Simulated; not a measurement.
# Magnetic state of EuAs from several starts, part 2 of 2

Does EuAs prefer parallel or opposed moments?

Plane-wave spin-polarised DFT; first run at LDA with U = 6 eV on Eu f; each input names its own settings.

So far, largest site moment (μB): step 2 (start 1: ferro ++) 6.85; step 3 (order 2, typed as antiferro +−) 6.87; step 4 (order 3, typed as antiferro q=(0,1/2,1/2) +−+−) 6.87.

In doubt: couplings from runs with rigid moments are approximate, which bears on exchange couplings and what follows from them.

## (5) Order 4, typed as antiferro q=(0,1/2,0) +−−+

Level of this step: LDA with U = 6 eV on Eu f; plane-wave spin-polarised DFT, collinear, default PAW files, self-consistent single point.

A self-consistent run from these starting moments shows which magnetic state they lead to.

The cell is doubled to 8 atoms to hold this order.

This run holds the same structure in another cell (c 7.739 → 6.209 Å, α 53.4 → 90.0°, β 107.4 → 90.0°).

Contents of input.yaml:

```yaml
crystal:
  lattice:
    - [4.6189257799, 0.0, 0.0]
    - [-4.6189257798, 8.0002141272, 0.0]
    - [0.0, 0.0, 6.209006]
  atoms:
    - { symbol: Eu, position: [0.0, 0.0, 0.5], spin: 7.0 }
    - { symbol: Eu, position: [0.0, 0.5, 0.5], spin: -7.0 }
    - { symbol: Eu, position: [0.33333333, 0.333333335, 0.0], spin: -7.0 }
    - { symbol: Eu, position: [0.33333333, 0.833333335, 0.0], spin: 7.0 }
    - { symbol: As, position: [0.66666667, 0.166666665, 0.7537] }
    - { symbol: As, position: [0.66666667, 0.666666665, 0.7537] }
    - { symbol: As, position: [0.66666667, 0.166666665, 0.2463] }
    - { symbol: As, position: [0.66666667, 0.666666665, 0.2463] }
magnetization:
  spin_polarized: true
kpoints:
  mp_grid: { grid: [10, 5, 6] }
hamiltonian:
  xc: lda
  hubbard:
    sites: [{ species: Eu, l: f, u_eff: 6.0 }]
    projectors: ortho-atomic
scf:
  occupations: { method: fermi_dirac, width: 0.1 }
  lower_state_search: "off"
checkpoint:
  write: ground.run
  compress: false
  write_wavefunctions: false
  write_every: 100000
```

On the command line:

```
> dft run input.yaml --threads 4 --pin off --max-ram 8192MiB --backend cpu --events-out ev --progress --plain --runs-dir out
```

Numbers of over 12 decimals in the logs are rounded to 6 here.

The program printed:

```text
[...]
Crystal: 8 atoms, lattice volume = 229.438 Å³
Basis set: ecut = 420 eV, 4509 PW (Γ)
Bands: 94, of which v1, the nominal top of the filled ones, is band 64 counted from 1 (63 counted from 0)
Symmetry: 4 space group operations
[...]
k-points: 72 of 300 (time reversal used)
[...]
Starting moments: Σ|m| = 28 μB on 4 of 8 sites
[...]
Per-site moments (μB) at R_I (Å): [(6.874817, 1.277607), (-6.874817, 1.277607), (-6.863157, 1.268072), (6.863157, 1.268072), (0.000860341, 1.261654), (-0.000860341, 1.261654), (0.000860341, 1.261654), (-0.000860341, 1.261654)]
Free energy (F): -53364.679994 eV
[...]
Internal energy: -53364.561875 eV  (E = F + TS)
E sigma→0 (E₀):  -53364.620935 eV
Entropy (-TS):   -0.118119 eV (-14.765 meV/atom)
Fermi energy:    9.187932 eV
[...]
Occupation matrices written to <dir>
[key lines of the parts left out:]
SCF converged after 16 iterations
Magnetization: 0.0000 μB (64.0000 up, 64.0000 down)
```

Elapsed: 66 s, on 4 threads of Arm Neoverse V2, shared host; peak memory 2.4 GiB.

The run ends antiferromagnetic, with moments up to 6.87 μB, 3.23 meV an atom below the first run in free energy.

## (6) Start 5: antiferro q=(0,1/2,0) +−+−

A self-consistent run from these starting moments shows which magnetic state they lead to.

This order needs a doubled cell of 8 atoms.

input.yaml: that of step 5 with these lines changed.

```diff
@@ -8,4 +8,4 @@
     - { symbol: Eu, position: [0.0, 0.5, 0.5], spin: -7.0 }
-    - { symbol: Eu, position: [0.33333333, 0.333333335, 0.0], spin: -7.0 }
-    - { symbol: Eu, position: [0.33333333, 0.833333335, 0.0], spin: 7.0 }
+    - { symbol: Eu, position: [0.33333333, 0.333333335, 0.0], spin: 7.0 }
+    - { symbol: Eu, position: [0.33333333, 0.833333335, 0.0], spin: -7.0 }
     - { symbol: As, position: [0.66666667, 0.166666665, 0.7537] }
```

The program printed:

```text
[...]
Crystal: 8 atoms, lattice volume = 229.438 Å³
Basis set: ecut = 420 eV, 4509 PW (Γ)
Bands: 94, of which v1, the nominal top of the filled ones, is band 64 counted from 1 (63 counted from 0)
Symmetry: 4 space group operations
[...]
k-points: 72 of 300 (time reversal used)
[...]
Starting moments: Σ|m| = 28 μB on 4 of 8 sites
[...]
Per-site moments (μB) at R_I (Å): [(6.858247, 1.277607), (-6.858247, 1.277607), (6.848501, 1.268072), (-6.848501, 1.268072), (-0.028098, 1.261654), (0.028098, 1.261654), (-0.028098, 1.261654), (0.028098, 1.261654)]
Free energy (F): -53364.635171 eV
[...]
Internal energy: -53364.512991 eV  (E = F + TS)
E sigma→0 (E₀):  -53364.574081 eV
Entropy (-TS):   -0.122180 eV (-15.273 meV/atom)
Fermi energy:    9.178896 eV
[...]
Occupation matrices written to <dir>
[key lines of the parts left out:]
SCF converged after 15 iterations
Magnetization: 0.0000 μB (64.0000 up, 64.0000 down)
```

Elapsed: 56 s, on 4 threads; peak memory 2.4 GiB; 3.7 min of CPU time.

The run ends antiferromagnetic, with moments up to 6.86 μB, 2.37 meV an atom above the first run in free energy.

## (7) The states side by side

Lowest of the starts tried; no proof of the ground state. Ranking, by row:

```csv
typed order,final state,order kept,energy over the lowest (meV an atom),energy (meV a magnetic atom),largest moment (μB),net moment (μB a cell),atoms
"antiferro q=(0,1/2,0) +--+",antiferromagnetic,yes,0,0,6.875,0,8
ferro ++,ferromagnetic,yes,3.233,6.465,6.846,13.8,4
antiferro +-,antiferromagnetic,yes,3.956,7.912,6.867,0.019,4
"antiferro q=(0,1/2,0) +-+-",antiferromagnetic,yes,5.603,11.21,6.858,0,8
"antiferro q=(0,1/2,1/2) +-+-",antiferromagnetic,yes,6.015,12.03,6.868,0,8
```

## (8) Check by the couplings

Couplings from a run on the lowest state (rigid moments), the nearest shells, then any above a tenth of the largest J:

```csv
pair,distance (Å),mean J (meV),range within the shell (meV)
Eu–Eu,4.09,0.774,0.13
Eu–Eu,4.62,-0.103,0.072
Eu–Eu,6.17,-0.634,0
Eu–Eu,6.21,-0.0313,0.029
Eu–Eu,7.71,-0.0161,0.0082
Eu–Eu,7.74,-0.0524,0.0065
Eu–Eu,8.00,-0.0431,0.016
Eu–Eu,9.24,-0.0300,0.0061
```

With E = −Σ J e·e over ordered pairs, summed pair by pair out to 11.11 Å, the orders cost (meV a magnetic atom):

```csv
typed order,self-consistent,from the couplings
"antiferro q=(0,1/2,0) +--+",0.0,0.0
ferro ++,6.5,7.5
antiferro +-,7.9,8.0
"antiferro q=(0,1/2,0) +-+-",11.2,11.0
"antiferro q=(0,1/2,1/2) +-+-",12.0,5.8
```

## (9) Results

| Item | Value |
| --- | --- |
| lowest state found | antiferromagnetic (typed antiferro q=(0,1/2,0) +−−+) |
| largest site moment in that state | 6.87 μB |
| net moment a cell in that state | 0 μB |
| next state | ferromagnetic, 6.47 meV a magnetic atom higher |

What this shows: Of the runs that finished, the antiferromagnetic state from the start «antiferro q=(0,1/2,0) +−−+» lies lowest, with moments up to 6.87 μB, 6.5 meV a magnetic atom below the next, a ferromagnetic state. The moments on Eu change by no more than 1 % between the orders, so they keep their size. The couplings rank the orders otherwise than the self-consistent runs; why was not tested.

**Limits.** The k meshes of the cells are not all equivalent, which blurs small differences. Only free energies at a smearing of 0.1 eV are compared; with states at the Fermi level the differences shift at zero width. Only 5 distinct end states were reached, which is no proof of the ground state: further patterns and wavevectors are not in the ranking. The cell is a computed entry of a database, at its computed volume; whether it is the phase that this substance takes at low temperature was not checked, so the results belong to this structure alone. The program's own search for lower states was off in the run that this rests on. The 4f shell is half filled, so it carries no orbital moment to first order.

[Logs and program files are shortened in this print: banners, set-up blocks, solver, clock and traceback lines can be left out without a mark of their own.]

[Logs are printed without paths, hosts, clocks, repeated set-up lines and the standing remarks that a program may print on its own settings, such as how far it seeks lower states.]

[Hosts, paths, dates, database ids (printed as entryN), source tags and the programs' standing remarks are cut or masked in the printed files.]

[Where a cell is said to come from a database of computed structures, the database is the Materials Project.]
